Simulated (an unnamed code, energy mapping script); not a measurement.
# CrCuSe2: energy mapping under PBE+U (3.5/6 eV), part 2 of 3

How strongly do the moments of CrCuSe2 couple under PBE+U (3.5/6 eV)? The plan is to run several orders and fit a Heisenberg model.

PBE with U = 3.5 eV on Cr d and U = 6 eV on Cu d, ortho-atomic projectors; plane waves, U on orthogonalised atomic orbitals unless named otherwise, collinear spin, no spin–orbit coupling.

So far. Step 4 (Parallel start in cell A (8 atoms)): The run ends ferromagnetic.

### 5. Compensated +− start in cell A (8 atoms)

This order reverses 4 of the 6 neighbours at 3.68 Å, 4 of the 6 neighbours at 6.37 Å and 4 of the 6 neighbours at 6.80 Å, counted for an average magnetic atom.

input.yaml reads:

```yaml
crystal:
  lattice:
    - [-1.838, 3.183509385, 0.0]
    - [-5.514, -3.183509385, 0.0]
    - [1.838, 1.061169795, 6.456666667]
  atoms:
    - { symbol: Cr, position: [0.5, 0.5, 0.0], spin: 3.0 }
    - { symbol: Cr, position: [0.0, 0.0, 0.0], spin: -3.0 }
    - { symbol: Cu, position: [0.5, 0.644, 0.432] }
    - { symbol: Cu, position: [0.0, 0.144, 0.432] }
    - { symbol: Se, position: [0.5, 0.761, 0.783] }
    - { symbol: Se, position: [0.0, 0.261, 0.783] }
    - { symbol: Se, position: [0.5, 0.239, 0.217] }
    - { symbol: Se, position: [0.0, 0.739, 0.217] }
magnetization:
  spin_polarized: true
kpoints:
  mp_grid: { grid: [10, 6, 6] }
hamiltonian:
  xc: pbe
  hubbard:
    sites:
      - { species: Cr, l: d, u_eff: 3.5 }
      - { species: Cu, l: d, u_eff: 6.0 }
      - { site: 0, l: d, u_eff: 3.5, starting_ns: [{ spin: up, occupation_matrix: cr1_major }, { spin: down, occupation_matrix: cr1_minor }] }
      - { site: 1, l: d, u_eff: 3.5, starting_ns: [{ spin: up, occupation_matrix: cr1_minor }, { spin: down, occupation_matrix: cr1_major }] }
      - { site: 2, l: d, u_eff: 6.0, starting_ns: [{ spin: up, occupation_matrix: cu2_major }, { spin: down, occupation_matrix: cu2_minor }] }
      - { site: 3, l: d, u_eff: 6.0, starting_ns: [{ spin: up, occupation_matrix: cu2_major }, { spin: down, occupation_matrix: cu2_minor }] }
    projectors: ortho-atomic
    occupation_matrices:
      cr1_major:
        matrix:
          - [0.986, 0.0, 0.0, 0.0, 0.0]
          - [0.0, 0.708, 0.0, 0.0, 0.186]
          - [0.0, 0.0, 0.708, 0.186, 0.0]
          - [0.0, 0.0, 0.186, 0.865, 0.0]
          - [0.0, 0.186, 0.0, 0.0, 0.865]
      cr1_minor:
        matrix:
          - [0.061, 0.0, 0.0, 0.0, 0.0]
          - [0.0, 0.174, 0.0, 0.0, -0.082]
          - [0.0, 0.0, 0.174, -0.082, 0.0]
          - [0.0, 0.0, -0.082, 0.111, 0.0]
          - [0.0, -0.082, 0.0, 0.0, 0.111]
      cu2_major:
        matrix:
          - [0.982, 0.0, 0.0, 0.0, 0.0]
          - [0.0, 0.993, 0.0, 0.0, -0.002]
          - [0.0, 0.0, 0.993, -0.002, 0.0]
          - [0.0, 0.0, -0.002, 0.995, 0.0]
          - [0.0, -0.002, 0.0, 0.0, 0.995]
      cu2_minor:
        matrix:
          - [0.983, 0.0, 0.0, 0.0, 0.0]
          - [0.0, 0.985, 0.0, 0.0, -0.004]
          - [0.0, 0.0, 0.985, -0.004, 0.0]
          - [0.0, 0.0, -0.004, 0.992, 0.0]
          - [0.0, -0.004, 0.0, 0.0, 0.992]
scf:
  occupations: { method: fermi_dirac, width: 0.05 }
output:
  eigenvalues: true
  write_density: true
  write_potential: true
  elf: true
  volumetric_format: npy
```

Command:

```
$ dft run input.yaml --threads 4 --pin off --max-ram 8192MiB --backend cpu --events-out ev --progress --plain --runs-dir out
```

Numbers of over 12 decimals in the logs are rounded to 6 here.

The log of the run:

```text
Warning: crystal.symmetry: narrowed to the stabiliser of the occupation matrices — unitary ops 2 → 2, anti-unitary 2 → 0; lowered by the specified shells (site 2, l: d), (site 3, l: d); largest admitted image defect 1.2e-15, smallest excluded 8.0e-3 — at a rounding scale rather than a splitting's, so precision (not physics) most likely lowered the group: (i) a fixed point transcribed at too few decimals — re-emit the block at full precision (to 7 decimals or more, rounded to nearest) from a symmetrised source (a converged report's `n_mat` / `n_mat_spinor`) (of a frozen-density pass: in the run whose state it reads); [rest of the remark cut]
[...]
Crystal: 8 atoms, lattice volume = 151.119 Å³
Basis set: ecut = 420 eV, 2959 PW (Γ)
Bands: 82, of which v1, the nominal top of the filled ones, is band 65 counted from 1 (64 counted from 0)
Symmetry: 2 space group operations
[...]
k-points: 120 of 360 (time reversal used)
[...]
Starting moments: Σ|m| = 6 μB on 2 of 8 sites
Starting magnetic order: antiferromagnet; a translation exchanges its spin sublattices: spin-degenerate at every k-point
[...]
SCF iter   1: F=—  HF=-41880.179859 eV  |F-HF|=—  |Δ(HF+E_count)|=         —  Δρ=3.70e-2 (↑3.69e-2 ↓3.70e-2)  dr2=1.12e1  dr2_m=6.01e-1  M=0.003 μB ∫|m|=7.722 μB  β_m=1.00  ethr=3.10e-3  ⟨swp⟩=5.0  Hψ=62342  notcnv=0  defer=482
[...]
SCF iter  18: F=-41879.926748 eV  HF=-41879.926748 eV  |F-HF|=2.24e-8  |Δ(HF+E_count)|=   1.39e-8  Δρ=2.86e-6 (↑1.41e-6 ↓2.86e-6)  dr2=2.68e-8  dr2_m=1.20e-9  M=0.000 μB ∫|m|=7.650 μB  ethr=7.69e-11  ⟨swp⟩=8.1  Hψ=59344  notcnv=0
SCF 1 converged in 18 iterations: F = -41879.926748 eV  dr2 = 2.68e-8
[...]
SCF converged after 18 iterations
Magnetization: 0.0000 μB (65.0000 up, 65.0000 down)
Absolute magnetization: 7.6596 μB (∫|ρ↑−ρ↓|, with the PAW one-centre terms)
[...]
Per-site moments (μB) at R_I (Å): [(3.097972, 1.049032), (-3.097957, 1.049032), (0.011314, 0.934845), (-0.011315, 0.934845), (0.053069, 0.934845), (-0.053071, 0.934845), (0.041845, 1.046107), (-0.041846, 1.046107)]
Free energy (F): -41879.926748 eV
[...]
Internal energy: -41879.923156 eV  (E = F + TS)
E sigma→0 (E₀):  -41879.924952 eV
Entropy (-TS):   -0.003593 eV (-0.449 meV/atom)
Fermi energy:    10.856000 eV
[...]
--- Specified on-site occupations, and those of the state reported ---
  electrons in the specified blocks: 29.3160 specified, 29.3022 found
[...]
--- Band table (eV; the first three rows and the last of 240) ---
  k-point 0 ↑: bands = [... 61 lower, 9.3352, 10.2311, 10.8770, 10.8803, 12.3249, 12.3355, 12.7483, 13.3710, ... 13 higher]
  k-point 1 ↑: bands = [... 61 lower, 9.3640, 9.8280, 10.7550, 10.7659, 12.2219, 12.2868, 12.9277, 13.7572, ... 13 higher]
  k-point 2 ↑: bands = [... 61 lower, 9.2943, 9.4084, 10.5183, 10.5313, 12.0792, 12.1719, 13.1262, 13.9617, ... 13 higher]
  k-point 119 ↓: bands = [... 61 lower, 8.7310, 8.7839, 9.3258, 9.3938, 12.0426, 12.4173, 13.2811, 13.2891, ... 13 higher]
Occupation matrices written to <dir>
```

Run time: 2.7 min. Hardware: 4 threads of Arm Neoverse V2, shared host; peak memory 2.4 GiB.

Spin moment in the sphere by atom:

| atom | spin moment in the sphere (μB) |
| --- | --- |
| Cr1 | 3.10 |
| Cr2 | -3.10 |
| Cu3 | 0.01 |
| Cu4 | -0.01 |
| Se5 | 0.05 |
| Se6 | -0.05 |
| Se7 | 0.04 |
| Se8 | -0.04 |

The run ends antiferromagnetic, 52.10 meV a magnetic atom above the parallel order of its cell (energies taken at zero occupation width, not the printed F).

Spin density in the bc plane at fractional x = 0.000, with atoms of Cr and Cu and Se within 0.2 Å of it.

Ten even steps from '0' (-4.4 e/Å³) to '9' (0.1 e/Å³), each cell a mean:
```
379999999999999973
899999999999999987
999999999999999999
999999999999999999
999999999999999999
999999999999999999
999999999999999999
999999999999999999
999999999999999999
999999999999999999
999999999999999999
999999999999999999
999999999999999999
999999999999999999
999999999999999999
999999999999999999
889999999999999999
568999999999999997
048999999999999983
```
Columns run along b (6.4 Å), rows up along c (6.8 Å). Atoms in or near the plane, at fractional coordinates: Cr at (0.00, 0.00), Cu at (0.14, 0.43), Se at (0.26, 0.78), Se at (0.74, 0.22).

ELF in the bc plane at fractional x = 0.000, with atoms of Cr and Cu and Se within 0.2 Å of it. It is the smooth field of the valence electrons, not physical close to the nuclei.

Ten even steps from '_' (0.02) to '@' (0.93), each cell a mean:
```
@@++::--******++--............::**@@
++::==##########**::________....==**
..==%%%%**++**%%##--________......::
::##%%##::::**##**::______..........
==##%%**::--####++..________..____..
==##%%########**--__________________
--**########**==..__________________
::------------..____________________
......::........____________________
..::++++--....____________..........
..==%%%%--....________..::==++++--..
..--**==::..________..--**##%%##++..
..::::......________--**%%%%%%%%##::
..........________..++####==++####==
::........________--**##==..--##%%++
..........________==####++--**%%##--
====::....______..==##%%####%%##--::
%%##==....______..--**######**--::++
@@%%==..::::::::....--==++==::..++@@
```
Columns run along b (6.4 Å), rows up along c (6.8 Å). Atoms in or near the plane, at fractional coordinates: Cr at (0.00, 0.00), Cu at (0.14, 0.43), Se at (0.26, 0.78), Se at (0.74, 0.22).

### 6. Run 3 (parallel; cell B, 12 atoms)

A new cell needs its own zero of energy.

input.yaml reads:

```yaml
crystal:
  lattice:
    - [-5.514, -3.183509385, 0.0]
    - [-5.514, 3.183509385, 0.0]
    - [-1.838, -1.061169795, -6.456666667]
  atoms:
    - { symbol: Cr, position: [0.666666667, 0.666666667, 0.0], spin: 3.0 }
    - { symbol: Cr, position: [0.333333333, 0.333333333, 0.0], spin: 3.0 }
    - { symbol: Cr, position: [0.0, 0.0, 0.0], spin: 3.0 }
    - { symbol: Cu, position: [0.810666667, 0.666666667, 0.568] }
    - { symbol: Cu, position: [0.477333333, 0.333333333, 0.568] }
    - { symbol: Cu, position: [0.144, 0.0, 0.568] }
    - { symbol: Se, position: [0.927666667, 0.666666667, 0.217] }
    - { symbol: Se, position: [0.594333333, 0.333333333, 0.217] }
    - { symbol: Se, position: [0.261, 0.0, 0.217] }
    - { symbol: Se, position: [0.405666667, 0.666666667, 0.783] }
    - { symbol: Se, position: [0.072333333, 0.333333333, 0.783] }
    - { symbol: Se, position: [0.739, 0.0, 0.783] }
magnetization:
  spin_polarized: true
kpoints:
  mp_grid: { grid: [7, 7, 6] }
hamiltonian:
  xc: pbe
  hubbard:
    sites:
      - { species: Cr, l: d, u_eff: 3.5 }
      - { species: Cu, l: d, u_eff: 6.0 }
      - { site: 0, l: d, u_eff: 3.5, starting_ns: [{ spin: up, occupation_matrix: cr1_major }, { spin: down, occupation_matrix: cr1_minor }] }
      - { site: 1, l: d, u_eff: 3.5, starting_ns: [{ spin: up, occupation_matrix: cr1_major }, { spin: down, occupation_matrix: cr1_minor }] }
      - { site: 2, l: d, u_eff: 3.5, starting_ns: [{ spin: up, occupation_matrix: cr1_major }, { spin: down, occupation_matrix: cr1_minor }] }
      - { site: 3, l: d, u_eff: 6.0, starting_ns: [{ spin: up, occupation_matrix: cu2_major }, { spin: down, occupation_matrix: cu2_minor }] }
      - { site: 4, l: d, u_eff: 6.0, starting_ns: [{ spin: up, occupation_matrix: cu2_major }, { spin: down, occupation_matrix: cu2_minor }] }
      - { site: 5, l: d, u_eff: 6.0, starting_ns: [{ spin: up, occupation_matrix: cu2_major }, { spin: down, occupation_matrix: cu2_minor }] }
    projectors: ortho-atomic
    occupation_matrices:
      cr1_major:
        matrix:
          - [0.986, 0.0, 0.0, 0.0, 0.0]
          - [0.0, 0.708, 0.0, 0.0, 0.186]
          - [0.0, 0.0, 0.708, 0.186, 0.0]
          - [0.0, 0.0, 0.186, 0.865, 0.0]
          - [0.0, 0.186, 0.0, 0.0, 0.865]
      cr1_minor:
        matrix:
          - [0.061, 0.0, 0.0, 0.0, 0.0]
          - [0.0, 0.174, 0.0, 0.0, -0.082]
          - [0.0, 0.0, 0.174, -0.082, 0.0]
          - [0.0, 0.0, -0.082, 0.111, 0.0]
          - [0.0, -0.082, 0.0, 0.0, 0.111]
      cu2_major:
        matrix:
          - [0.982, 0.0, 0.0, 0.0, 0.0]
          - [0.0, 0.993, 0.0, 0.0, -0.002]
          - [0.0, 0.0, 0.993, -0.002, 0.0]
          - [0.0, 0.0, -0.002, 0.995, 0.0]
          - [0.0, -0.002, 0.0, 0.0, 0.995]
      cu2_minor:
        matrix:
          - [0.983, 0.0, 0.0, 0.0, 0.0]
          - [0.0, 0.985, 0.0, 0.0, -0.004]
          - [0.0, 0.0, 0.985, -0.004, 0.0]
          - [0.0, 0.0, -0.004, 0.992, 0.0]
          - [0.0, -0.004, 0.0, 0.0, 0.992]
scf:
  occupations: { method: fermi_dirac, width: 0.05 }
output:
  eigenvalues: true
```

The log of the run:

```text
[...]
Crystal: 12 atoms, lattice volume = 226.679 Å³
Basis set: ecut = 420 eV, 4467 PW (Γ)
Bands: 123, of which v1, the nominal top of the filled ones, is band 98 counted from 1 (97 counted from 0)
Symmetry: 6 space group operations
[...]
k-points: 88 of 294 (time reversal used)
[...]
Starting moments: Σ|m| = 9 μB on 3 of 12 sites
[...]
k-point 1 ↑: bands = [... 94 lower, 8.2552, 8.7885, 8.7885, 9.0028, 9.0028, 10.0263, 10.8346, 10.8346, ... 21 higher]
  k-point 2 ↑: bands = [... 94 lower, 8.3172, 8.7408, 8.7408, 9.0295, 9.0295, 9.6038, 10.6030, 10.6030, ... 21 higher]
  k-point 87 ↓: bands = [... 94 lower, 12.8153, 13.1293, 13.6522, 13.6522, 13.8970, 14.0358, 14.0971, 14.0971, ... 21 higher]
Occupation matrices written to <dir>
[key lines of the parts left out:]
SCF converged after 18 iterations
Magnetization: 9.0041 μB (102.0021 up, 92.9979 down)
Free energy (F): -62820.047847 eV
Fermi energy:    10.867324 eV
```

Run time: 4 min. Hardware: 4 threads; peak memory 3.9 GiB.

The run ends ferromagnetic. For each magnetic atom its energy differs from the parallel run of the first cell by -0.16 meV, an error that one common reference would have brought in.

### 7. Order 4: uncompensated ++−, cell B of 12 atoms

This order reverses 4 of the 6 neighbours at 3.68 Å, 0 of the 6 neighbours at 6.37 Å and 2.67 of the 6 neighbours at 6.80 Å, counted for an average magnetic atom.

input.yaml, as its differences from that of step 6:

```diff
@@ -8,3 +8,3 @@
     - { symbol: Cr, position: [0.333333333, 0.333333333, 0.0], spin: 3.0 }
-    - { symbol: Cr, position: [0.0, 0.0, 0.0], spin: 3.0 }
+    - { symbol: Cr, position: [0.0, 0.0, 0.0], spin: -3.0 }
     - { symbol: Cu, position: [0.810666667, 0.666666667, 0.568] }
@@ -30,3 +30,3 @@
       - { site: 1, l: d, u_eff: 3.5, starting_ns: [{ spin: up, occupation_matrix: cr1_major }, { spin: down, occupation_matrix: cr1_minor }] }
-      - { site: 2, l: d, u_eff: 3.5, starting_ns: [{ spin: up, occupation_matrix: cr1_major }, { spin: down, occupation_matrix: cr1_minor }] }
+      - { site: 2, l: d, u_eff: 3.5, starting_ns: [{ spin: up, occupation_matrix: cr1_minor }, { spin: down, occupation_matrix: cr1_major }] }
       - { site: 3, l: d, u_eff: 6.0, starting_ns: [{ spin: up, occupation_matrix: cu2_major }, { spin: down, occupation_matrix: cu2_minor }] }
```

The log of the run:

```text
[...]
Crystal: 12 atoms, lattice volume = 226.679 Å³
Basis set: ecut = 420 eV, 4467 PW (Γ)
Bands: 123, of which v1, the nominal top of the filled ones, is band 98 counted from 1 (97 counted from 0)
Symmetry: 2 space group operations
[...]
k-points: 88 of 294 (time reversal used)
[...]
Starting moments: Σ|m| = 9 μB on 3 of 12 sites
[...]
k-point 1 ↑: bands = [... 94 lower, 9.0064, 9.0315, 9.8844, 10.7776, 10.7782, 11.3166, 11.5500, 12.1397, ... 21 higher]
  k-point 2 ↑: bands = [... 94 lower, 8.9950, 9.0505, 9.3476, 10.5445, 10.5474, 11.3095, 11.5634, 12.2098, ... 21 higher]
  k-point 87 ↓: bands = [... 94 lower, 9.8782, 9.9620, 11.5733, 11.7274, 13.2160, 13.2935, 13.5367, 13.6922, ... 21 higher]
Occupation matrices written to <dir>
[key lines of the parts left out:]
SCF converged after 19 iterations
Magnetization: 3.0018 μB (99.0009 up, 95.9991 down)
Free energy (F): -62819.949071 eV
Fermi energy:    10.965029 eV
```

Elapsed: 4.1 min, on 4 threads; peak memory 3.9 GiB.

The run ends ferrimagnetic, 32.00 meV a magnetic atom above the parallel order of its cell.

### 8. Parallel start in cell C (8 atoms)

The parallel order again, as the reference for this cell.

input.yaml reads:

```yaml
crystal:
  lattice:
    - [-3.676, 0.0, 0.0]
    - [0.0, 6.36701877, 0.0]
    - [1.838, -1.061169795, -6.456666667]
  atoms:
    - { symbol: Cr, position: [0.0, 0.0, 0.0], spin: 3.0 }
    - { symbol: Cr, position: [0.5, 0.5, 0.0], spin: 3.0 }
    - { symbol: Cu, position: [0.784, 0.928, 0.568] }
    - { symbol: Cu, position: [0.284, 0.428, 0.568] }
    - { symbol: Se, position: [0.6085, 0.8695, 0.217] }
    - { symbol: Se, position: [0.1085, 0.3695, 0.217] }
    - { symbol: Se, position: [0.8915, 0.6305, 0.783] }
    - { symbol: Se, position: [0.3915, 0.1305, 0.783] }
magnetization:
  spin_polarized: true
kpoints:
  mp_grid: { grid: [10, 6, 10] }
hamiltonian:
  xc: pbe
  hubbard:
    sites:
      - { species: Cr, l: d, u_eff: 3.5 }
      - { species: Cu, l: d, u_eff: 6.0 }
      - { site: 0, l: d, u_eff: 3.5, starting_ns: [{ spin: up, occupation_matrix: cr1_major }, { spin: down, occupation_matrix: cr1_minor }] }
      - { site: 1, l: d, u_eff: 3.5, starting_ns: [{ spin: up, occupation_matrix: cr1_major }, { spin: down, occupation_matrix: cr1_minor }] }
      - { site: 2, l: d, u_eff: 6.0, starting_ns: [{ spin: up, occupation_matrix: cu2_major }, { spin: down, occupation_matrix: cu2_minor }] }
      - { site: 3, l: d, u_eff: 6.0, starting_ns: [{ spin: up, occupation_matrix: cu2_major }, { spin: down, occupation_matrix: cu2_minor }] }
    projectors: ortho-atomic
    occupation_matrices:
      cr1_major:
        matrix:
          - [0.986, 0.0, 0.0, 0.0, 0.0]
          - [0.0, 0.708, 0.0, 0.0, 0.186]
          - [0.0, 0.0, 0.708, 0.186, 0.0]
          - [0.0, 0.0, 0.186, 0.865, 0.0]
          - [0.0, 0.186, 0.0, 0.0, 0.865]
      cr1_minor:
        matrix:
          - [0.061, 0.0, 0.0, 0.0, 0.0]
          - [0.0, 0.174, 0.0, 0.0, -0.082]
          - [0.0, 0.0, 0.174, -0.082, 0.0]
          - [0.0, 0.0, -0.082, 0.111, 0.0]
          - [0.0, -0.082, 0.0, 0.0, 0.111]
      cu2_major:
        matrix:
          - [0.982, 0.0, 0.0, 0.0, 0.0]
          - [0.0, 0.993, 0.0, 0.0, -0.002]
          - [0.0, 0.0, 0.993, -0.002, 0.0]
          - [0.0, 0.0, -0.002, 0.995, 0.0]
          - [0.0, -0.002, 0.0, 0.0, 0.995]
      cu2_minor:
        matrix:
          - [0.983, 0.0, 0.0, 0.0, 0.0]
          - [0.0, 0.985, 0.0, 0.0, -0.004]
          - [0.0, 0.0, 0.985, -0.004, 0.0]
          - [0.0, 0.0, -0.004, 0.992, 0.0]
          - [0.0, -0.004, 0.0, 0.0, 0.992]
scf:
  occupations: { method: fermi_dirac, width: 0.05 }
output:
  eigenvalues: true
```

The log of the run:

```text
[...]
Crystal: 8 atoms, lattice volume = 151.119 Å³
Basis set: ecut = 420 eV, 2975 PW (Γ)
Bands: 82, of which v1, the nominal top of the filled ones, is band 65 counted from 1 (64 counted from 0)
Symmetry: 4 space group operations
[...]
k-points: 172 of 600 (time reversal used)
[...]
Starting moments: Σ|m| = 6 μB on 2 of 8 sites
[...]
k-point 1 ↑: bands = [... 61 lower, 8.0519, 8.3529, 8.5069, 9.3144, 10.2165, 10.9118, 10.9118, 11.4863, ... 13 higher]
  k-point 2 ↑: bands = [... 61 lower, 8.0680, 8.4571, 8.5540, 9.1535, 9.9252, 10.7886, 10.7886, 11.6692, ... 13 higher]
  k-point 171 ↓: bands = [... 61 lower, 9.3342, 12.5943, 12.7590, 14.0152, 14.0671, 14.1024, 14.1408, 14.4702, ... 13 higher]
Occupation matrices written to <dir>
[key lines of the parts left out:]
SCF converged after 19 iterations
Magnetization: 6.0029 μB (68.0014 up, 61.9986 down)
Free energy (F): -41880.031665 eV
Fermi energy:    10.872720 eV
```

Elapsed: 3.8 min, on 4 threads; peak memory 3.2 GiB.

The run ends ferromagnetic. For each magnetic atom its energy differs from the parallel run of the first cell by -0.01 meV, an error that one common reference would have brought in.

### 9. Compensated +− start in cell C (8 atoms)

This order reverses 4 of the 6 neighbours at 3.68 Å, 4 of the 6 neighbours at 6.37 Å and 2 of the 6 neighbours at 6.80 Å, counted for an average magnetic atom.

input.yaml, as its differences from that of step 8:

```diff
@@ -7,3 +7,3 @@
     - { symbol: Cr, position: [0.0, 0.0, 0.0], spin: 3.0 }
-    - { symbol: Cr, position: [0.5, 0.5, 0.0], spin: 3.0 }
+    - { symbol: Cr, position: [0.5, 0.5, 0.0], spin: -3.0 }
     - { symbol: Cu, position: [0.784, 0.928, 0.568] }
@@ -25,3 +25,3 @@
       - { site: 0, l: d, u_eff: 3.5, starting_ns: [{ spin: up, occupation_matrix: cr1_major }, { spin: down, occupation_matrix: cr1_minor }] }
-      - { site: 1, l: d, u_eff: 3.5, starting_ns: [{ spin: up, occupation_matrix: cr1_major }, { spin: down, occupation_matrix: cr1_minor }] }
+      - { site: 1, l: d, u_eff: 3.5, starting_ns: [{ spin: up, occupation_matrix: cr1_minor }, { spin: down, occupation_matrix: cr1_major }] }
       - { site: 2, l: d, u_eff: 6.0, starting_ns: [{ spin: up, occupation_matrix: cu2_major }, { spin: down, occupation_matrix: cu2_minor }] }
```

The log of the run:

```text
[...]
Crystal: 8 atoms, lattice volume = 151.119 Å³
Basis set: ecut = 420 eV, 2975 PW (Γ)
Bands: 82, of which v1, the nominal top of the filled ones, is band 65 counted from 1 (64 counted from 0)
Symmetry: 2 space group operations
[...]
k-points: 172 of 600 (time reversal used)
[...]
Starting moments: Σ|m| = 6 μB on 2 of 8 sites
[...]
k-point 1 ↑: bands = [... 61 lower, 9.3772, 10.0561, 10.8277, 10.8346, 11.9434, 12.0661, 13.1345, 13.5930, ... 13 higher]
  k-point 2 ↑: bands = [... 61 lower, 9.3846, 9.6904, 10.7096, 10.7207, 12.0572, 12.1662, 13.1085, 13.8686, ... 13 higher]
  k-point 171 ↓: bands = [... 61 lower, 8.7523, 8.9684, 9.1454, 9.3070, 11.6839, 12.0792, 13.4817, 13.6223, ... 13 higher]
Occupation matrices written to <dir>
[key lines of the parts left out:]
SCF converged after 23 iterations
Magnetization: 0.0000 μB (65.0000 up, 65.0000 down)
Free energy (F): -41879.943450 eV
Fermi energy:    10.975041 eV
```

Wall time 4.5 min (4 threads); peak memory 3.3 GiB.

The run ends antiferromagnetic, 43.13 meV a magnetic atom above the parallel order of its cell.

(Continued in part 3 of 3.)

[Logs and program files are shortened in this print: banners, set-up blocks, solver, clock and traceback lines can be left out without a mark of their own.]

[Logs are printed without paths, hosts, clocks, repeated set-up lines and the standing remarks that a program may print on its own settings, such as how far it seeks lower states.]

[Hosts, paths, dates, database ids (printed as entryN), source tags and the programs' standing remarks are cut or masked in the printed files.]

[Where a cell is said to come from a database of computed structures, the database is the Materials Project.]
